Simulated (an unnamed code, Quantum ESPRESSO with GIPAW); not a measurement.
# 1H and 17O NMR of SrH4O3, calculated

Wanted: NMR shieldings and quadrupolar couplings for each site of SrH4O3.

Main program and level: Quantum ESPRESSO with GIPAW 8.0dev (patched build); DFT, PBEsol, plane-wave PAW (pslibrary 1.0.0 recipes), scalar-relativistic, GIPAW; a patched development version of the program.

This is a report of a sequence of runs, with most program output left out.

## Step 1: The structure

Symmetry: P2_1, No. 4, monoclinic system. Conventional cell: a = 3.664 Å, b = 6.621 Å, c = 6.123 Å, α = 90.00°, β = 90.02°, γ = 90.00°. Sr has 8 O at 2.60 to 2.68 Å and 6 H at 2.90 to 3.01 Å nearest. O has 1 H at 0.98 Å and 4 Sr at 2.60 to 2.66 Å nearest. Nearest to O lie 5 H at 0.98 to 2.40 Å and 2 Sr at 2.68 Å. Nearest to O lie 6 H at 1.03 to 2.63 Å and 2 Sr at 2.65 to 2.66 Å. Nearest to H lie 5 O at 0.98 to 2.79 Å and 3 H at 2.00 to 2.12 Å and 2 Sr at 2.90 to 2.91 Å. Nearest to H lie 6 O at 0.98 to 3.00 Å and 5 H at 2.00 to 2.16 Å and 2 Sr at 2.95 to 2.96 Å. Farther neighbours and most contacts between anions are not listed.

The cell is a computed entry of the Materials Project; it need not be the form that is stable at ambient conditions.

This structure had its atoms relaxed beforehand (DFT, PBEsol, plane-wave PAW (pslibrary 1.0.0 recipes), Quantum ESPRESSO with GIPAW), starting from the database entry, since shieldings follow bond lengths closely.

## Step 2: Ground state

First the ground state. The response equations take the occupied wavefunctions as exact, so conv_thr is set much tighter than for an energy. No empty states are asked for: the response is solved without them. The mesh has a spacing of 0.35 Å⁻¹ at most. The PAW files were made with ld1.x from the pslibrary 1.0.0 recipes, with GIPAW reconstruction switched on.

run_scf.py

```python
from ase import Atoms
from ase.calculators.espresso import Espresso, EspressoProfile

atoms = Atoms(
    ['Sr', 'Sr', 'O', 'O', 'O', 'O', 'O', 'O', 'H', 'H', 'H', 'H', 'H', 'H', 'H', 'H'],
    cell=[
        [3.66407313, 0.00000000, 0.00000000],
        [0.00000000, 6.62147852, 0.00000000],
        [-0.00255833, 0.00000000, 6.12274330],
    ],
    scaled_positions=[
        [0.00067426, 0.24968733, 0.62734252],
        [0.99932574, 0.74968733, 0.37265748],
        [0.49999693, 0.03470189, 0.43676412],
        [0.50000307, 0.53470189, 0.56323588],
        [0.50171976, 0.24428539, 0.94620998],
        [0.49828024, 0.74428539, 0.05379002],
        [0.00229150, 0.37648277, 0.21450966],
        [0.99770850, 0.87648277, 0.78549034],
        [0.49881973, 0.10274555, 0.29478562],
        [0.50118027, 0.60274555, 0.70521438],
        [0.50483602, 0.09790524, 0.96883266],
        [0.49516398, 0.59790524, 0.03116734],
        [0.78958557, 0.32736995, 0.11956304],
        [0.21458843, 0.32642387, 0.11976276],
        [0.21041443, 0.82736995, 0.88043696],
        [0.78541157, 0.82642387, 0.88023724],
    ],
    pbc=True,
)
atoms.calc = Espresso(
    profile=EspressoProfile(command='mpirun -np 4 pw.x -nk 4', pseudo_dir='./'),
    pseudopotentials={
        'Sr': 'Sr.pbesol-spn-kjpaw_psl.1.0.0-gipaw.UPF',
        'O': 'O.pbesol-n-kjpaw_psl.1.0.0-gipaw.UPF',
        'H': 'H.pbesol-kjpaw_psl.1.0.0-gipaw.UPF',
    },
    input_data={
        'control': {'calculation': 'scf', 'prefix': 'x', 'outdir': './tmp/'},
        'system': {'ecutwfc': 55, 'ecutrho': 330, 'nbnd': 32},
        'electrons': {'conv_thr': 1.0e-10, 'mixing_beta': 0.7, 'electron_maxstep': 100},
    },
    kpts=(5, 3, 3),
    koffset=(1, 1, 1),
)
print('energy', atoms.get_potential_energy(), 'eV')
```

ASE writes espresso.pwi from it and starts pw.x, whose log goes to espresso.pwo.

The run is started by

```bash
python run_scf.py
```

It converged in 26 cycles to an estimated accuracy of 9e-11 Ry, on 16 irreducible k-points.

## Step 3: Magnetic response

The job finds the current that a weak uniform field induces (applied as a long wave, q_gipaw) and the field that this current makes at each nucleus. On atoms with p or d valence electrons much of the paramagnetic part arises close to the nucleus, where the PAW partial waves rebuild the true states. pawproj makes the reconstruction use the PAW data sets' own projectors.

nmr.in

```
&inputgipaw
  job = 'nmr'
  prefix = 'x'
  tmp_dir = './tmp/'
  restart_mode = 'from_scratch'
  verbosity = 'low'
  q_gipaw = 0.01
  spline_ps = .true.
  conv_threshold = 1.0d-11
  use_nmr_macroscopic_shape = .false.
  pawproj(1) = .true.
  pawproj(2) = .true.
  pawproj(3) = .true.
/
```

The run is started by

```bash
mpirun -np 4 gipaw.x -in nmr.in > nmr.out
```

The f-sum rule is met to 0.0012 of 65.2 (0.002 %). Converged shieldings require that this miss be small, but a small miss does not prove them.

From the symmetric part of each tensor, with principal values σ11 ≤ σ22 ≤ σ33: σ_iso is their mean, the span is σ33 − σ11 and the skew 3(σ_iso − σ22)/span. (gipaw.x prints an anisotropy in another convention.)

| site | atom no. | atoms in cell | σ_iso (ppm) | span (ppm) | skew |
| --- | --- | --- | --- | --- | --- |
| Sr | 1 | 2 | 2819 | 112 | -0.18 |
| O(1) | 3 | 2 | 133.9 | 157.6 | -0.88 |
| O(2) | 5 | 2 | 161.6 | 111.4 | -0.78 |
| O(3) | 7 | 2 | 187.6 | 25.4 | -0.74 |
| H(1) | 9 | 2 | 20.41 | 12.07 | 0.87 |
| H(2) | 11 | 2 | 20.09 | 13.43 | 0.79 |
| H(3) | 13 | 2 | 11.39 | 34.68 | 0.88 |
| H(4) | 14 | 2 | 11.34 | 34.71 | 0.88 |

The macroscopic shape term is switched off. For a spherical sample the valence susceptibility of this run would add about 8 ppm to every site, a rough estimate, since the susceptibility converges slowly and lacks part of the PAW terms. Differences within the crystal don't depend on it, but shieldings of different compounds can't be compared to better than a few ppm without it.

In this run the largest span is that of O(1) (site symmetry 1), with principal values 32.0, 180.1 and 189.6 ppm. On O(1) the least shielded direction lies along its short bond to H. On O(2) the least shielded direction lies 8° off its short bond to H.

How the isotropic values are made up (ppm). The core part is that of the free atom's core; bare is the current of the smooth valence states; the last two are what the PAW spheres add to the diamagnetic and the paramagnetic current:

| site | core | bare | reconstruction, dia | reconstruction, para |
| --- | --- | --- | --- | --- |
| Sr | 3439.7 | 99.5 | -26.2 | -693.9 |
| O(1) | 270.5 | 35.3 | 17.6 | -189.5 |
| O(2) | 270.5 | 43.8 | 17.6 | -170.4 |
| O(3) | 270.5 | 52.0 | 18.0 | -153.0 |
| H(1) | 0.0 | 19.4 | 1.0 | 0.0 |
| H(2) | 0.0 | 19.1 | 1.0 | 0.0 |
| H(3) | 0.0 | 10.5 | 0.9 | 0.0 |
| H(4) | 0.0 | 10.5 | 0.9 | 0.0 |

## Step 4: Field gradients

2H, 17O and 87Sr have a quadrupole moment, which couples to the field gradient and broadens the lines. The gradient is a property of the ground-state density and needs no response; it is taken from a second code that counts the whole PAW charge. C_Q = eQV_zz/h, with Q = 0.00285783 barn for 2H, -0.02558 barn for 17O, 0.305 barn for 87Sr.

This step: DFT, PBEsol, plane-wave PAW, default files (PAW set soft_2), scalar-relativistic, field gradients (unnamed code), on the same atoms.

input.yaml

```yaml
crystal:
  lattice:
    - [3.6640731325, 0.0, 0.0]
    - [0.0, 6.62147852, 0.0]
    - [-0.0025583312, 0.0, 6.1227433003]
  atoms:
    - { symbol: Sr, position: [0.000674256, 0.2496873319, 0.6273425242] }
    - { symbol: Sr, position: [0.999325744, 0.7496873319, 0.3726574758] }
    - { symbol: O, position: [0.4999969296, 0.0347018932, 0.4367641151] }
    - { symbol: O, position: [0.5000030704, 0.5347018932, 0.5632358849] }
    - { symbol: O, position: [0.5017197621, 0.2442853899, 0.9462099844] }
    - { symbol: O, position: [0.4982802379, 0.7442853899, 0.0537900156] }
    - { symbol: O, position: [0.0022915046, 0.3764827657, 0.2145096634] }
    - { symbol: O, position: [0.9977084954, 0.8764827657, 0.7854903366] }
    - { symbol: H, position: [0.4988197319, 0.1027455537, 0.2947856203] }
    - { symbol: H, position: [0.5011802681, 0.6027455537, 0.7052143797] }
    - { symbol: H, position: [0.5048360228, 0.0979052358, 0.9688326639] }
    - { symbol: H, position: [0.4951639772, 0.5979052358, 0.0311673361] }
    - { symbol: H, position: [0.7895855671, 0.3273699549, 0.1195630377] }
    - { symbol: H, position: [0.2145884305, 0.3264238748, 0.1197627577] }
    - { symbol: H, position: [0.2104144329, 0.8273699549, 0.8804369623] }
    - { symbol: H, position: [0.7854115695, 0.8264238748, 0.8802372423] }
kpoints:
  mp_grid: { grid: [5, 3, 3] }
scf:
  occupations: { method: fixed }
hamiltonian:
  xc: pbesol
  pseudopotentials: { kind: paw, frozen_core: stored }
output:
  forces: false
  stress: false
  efg:
    quadrupole_moments_barn: { Sr: 0.305, O: -0.02558, H: 0.00285783 }
```

The run is started by

```bash
dft run input.yaml --threads 4 --pin off --max-ram 16384MiB --backend cpu --events-out ev --progress --plain --runs-dir out
```

Wall time 2.6 s (4 threads); peak memory 0.43 GiB; 8.4 s of CPU time.

Among nuclei of half-integer spin the second-order effect is largest for 87Sr on Sr (spin 9/2, C_Q 26.70 MHz): at 9.4 T it moves the centre of gravity of the MAS line by -3768 ppm from δ_iso, and by a quarter of that at twice the field, by δ_Q = −(3/40)(C_Q/ν0)²(1 + η²/3)[I(I+1) − 3/4]/[I²(2I−1)²] × 10⁶ ppm with ν0 = 17.4 MHz. A line so broad is out of reach of MAS and is recorded static.

## Step 5: Sites, surroundings and shifts

A shielding is counted from the bare nucleus and a shift from a reference compound, with the opposite sign. A fitted line does better than one reference, as its slope takes up part of the functional's error. For ¹H and ⁷Li, with little paramagnetic shielding, slope and scatter come mostly from geometry, vibration and the shape term.

Reference lines, from the same functional and files: 1H: δ = (29.71 − σ) / 1.204, zero at TMS, fitted to 11 measured values, from Ca(BH4)2, Ca(OH)2, CsH2PO4, LiBH4, LiH, MgH2, NaH, NaOH and NH4H2PO4, with a scatter of 0.61 ppm r.m.s., with σ taken with the shape term of a sphere (8.2 ppm here). Kinds of site that fitted badly were split off after the misses were seen, so the scatter is that of the points kept.

Covalently bonded atoms count as neighbours within 1.18 times the sum of their radii. Otherwise a cation's neighbours lie within 1.2 times its shortest bond (1.3 for large cations, each anion's radius taken off where they differ), and an anion's are the cations that count it.

| site | atom no. | atoms in cell | surroundings | bonds (Å) | δ_iso (ppm) | C_Q (MHz) | η_Q |
| --- | --- | --- | --- | --- | --- | --- | --- |
| Sr | 1 | 2 | SrO8 | 2.60 to 2.68 | - | 26.7 | 0.68 |
| O(1) | 3 | 2 | hydroxyl; 5 neighbours | 0.98 to 2.66 | - | -7.83 | 0.07 |
| O(2) | 5 | 2 | hydroxyl; 3 neighbours | 0.98 to 2.68 | - | -7.69 | 0.14 |
| O(3) | 7 | 2 | water; 4 neighbours | 1.03 to 2.66 | - | 6.27 | 0.76 |
| H(1) | 9 | 2 | bound to O, H bond to O at 2.33 Å | 0.979 | 0.91 | 0.288 | 0.00 |
| H(2) | 11 | 2 | bound to O, H bond to O at 2.40 Å | 0.979 | 1.18 | 0.285 | 0.02 |
| H(3) | 13 | 2 | bound to O, H bond to O at 1.59 Å | 1.025 | 8.40 | 0.154 | 0.11 |
| H(4) | 14 | 2 | bound to O, H bond to O at 1.59 Å | 1.026 | 8.44 | 0.153 | 0.11 |

By surroundings the O shieldings are hydroxyl: 133.9 to 161.6; water: 187.6 ppm. The 4 H sites spread over 9.07 ppm in shielding, from H(4) (least shielded) to H(1).

Simulated spectrum: 1H MAS at 62.5 kHz, 7.05 T (300.2 MHz), lines broadened by 0.5 ppm; rigid lattice, with dipolar and J couplings left out. Its lines over 1.5 % of the strongest:

| δ (ppm) | area |
| --- | --- |
| 8.42 | 1.00 |
| 1.05 | 1.00 |

At this broadening the 4 sites give 2 resolved isotropic lines.

Simulated spectrum: 17O fast MAS, 16.4 T (94.7 MHz), central transition to second order, lines broadened by 1.6 ppm; the axis counts ppm from the isotropic position of O(3), as −Δσ; rigid lattice, with dipolar and J couplings and satellite transitions left out.

offset (ppm), intensity and a bar:
```
     52.2       0.00 
     48.0       0.00 
     43.8       0.01 
     39.5       0.44 #############
     36.9       0.66 ####################
     35.6       0.55 #################
     31.4       0.34 ##########
     27.1       0.28 ########
     23.2       0.25 #######
     19.0       0.24 #######
     14.7       0.49 ###############
     10.8       0.61 ##################
      7.5       0.80 ########################
      6.6       0.72 ######################
      2.3       0.57 #################
     -1.9       0.72 ######################
     -5.8       0.80 ########################
     -8.8       0.99 ##############################
    -10.1       0.89 ###########################
    -14.3       0.53 ################
    -18.2       0.55 #################
    -22.5       0.61 ##################
    -26.7       0.75 #######################
    -30.6       0.90 ###########################
    -32.9       1.00 ##############################
    -34.9       0.89 ###########################
    -37.5       0.97 #############################
    -39.1       0.75 ######################
    -43.3       0.28 #########
    -47.3       0.25 #######
    -51.5       0.19 ######
    -55.7       0.18 #####
    -59.7       0.17 #####
    -63.9       0.14 ####
    -68.1       0.08 ##
    -72.0       0.05 ##
    -76.3       0.00 
    -80.5       0.00 
    -84.4       0.00
```

Most prominent maxima (ppm: height): 36.9: 0.66, 7.5: 0.80, -8.8: 0.99, -32.9: 1.00, -37.5: 0.97.

## Step 6: What came out

| Quantity | Value |
| --- | --- |
| 1H shift | 8.44, 8.40, 1.18, 0.91 ppm |
| 2H size of C_Q | 0.153, 0.154, 0.285, 0.288 MHz |
| 17O shielding without shape term | 133.9, 161.6, 187.6 ppm |
| 17O size of C_Q | 7.83, 7.69, 6.27 MHz |
| 87Sr shielding without shape term | 2819 ppm |
| 87Sr size of C_Q | 26.70 MHz |

What this shows: 1H has 4 sites, in the ratio 1:1:1:1: H(4) (bound to O, H bond to O at 1.59 Å) at a shift of 8.44, H(3) (bound to O, H bond to O at 1.59 Å) at a shift of 8.40, H(2) (bound to O, H bond to O at 2.40 Å) at a shift of 1.18 and H(1) (bound to O, H bond to O at 2.33 Å) at a shift of 0.91 ppm. The closest two lie 0.039 ppm apart, less than the scatter of the reference line; errors within one crystal cancel in part, but their order is not certain. No sound run at another cutoff or mesh is at hand, so convergence rests on the f-sum rule and on experience with these files. The scalar-relativistic files are used with non-relativistic response operators, which weighs most on the heavy atoms' own shieldings. Hydrogen's values are less sure: spans of ¹H carry errors of some ppm on PAW files, the bulk susceptibility matters on its narrow scale, and it is treated as a fixed classical nucleus at 0 K. In PBE checks against another PAW code, field gradients made this way came out (cores as stored) 4 to 9 % larger on O (three silicas and corundum) and 6 % smaller on Al (corundum alone). Groups such as H2O often reorient fast at room temperature, which averages anisotropies and couplings that this rigid-lattice calculation keeps whole. This build of gipaw.x prints that it is not audited and that its numbers are no references by themselves. It also reports spline_ps as false although the input sets it; why was not traced. The field gradients use PAW files made for PBE. Without spin-orbit coupling, gradients at and beside the heavy atoms are unsure.

[Logs are printed without paths, hosts, clocks, repeated set-up lines and the standing remarks that a program may print on its own settings, such as how far it seeks lower states.]

[Hosts, paths, dates, database ids (printed as entryN), source tags and the programs' standing remarks are cut or masked in the printed files.]

[Where no reference line passes its bar on scatter, no shift is given, so a measured shift of this compound may stand uncompared.]
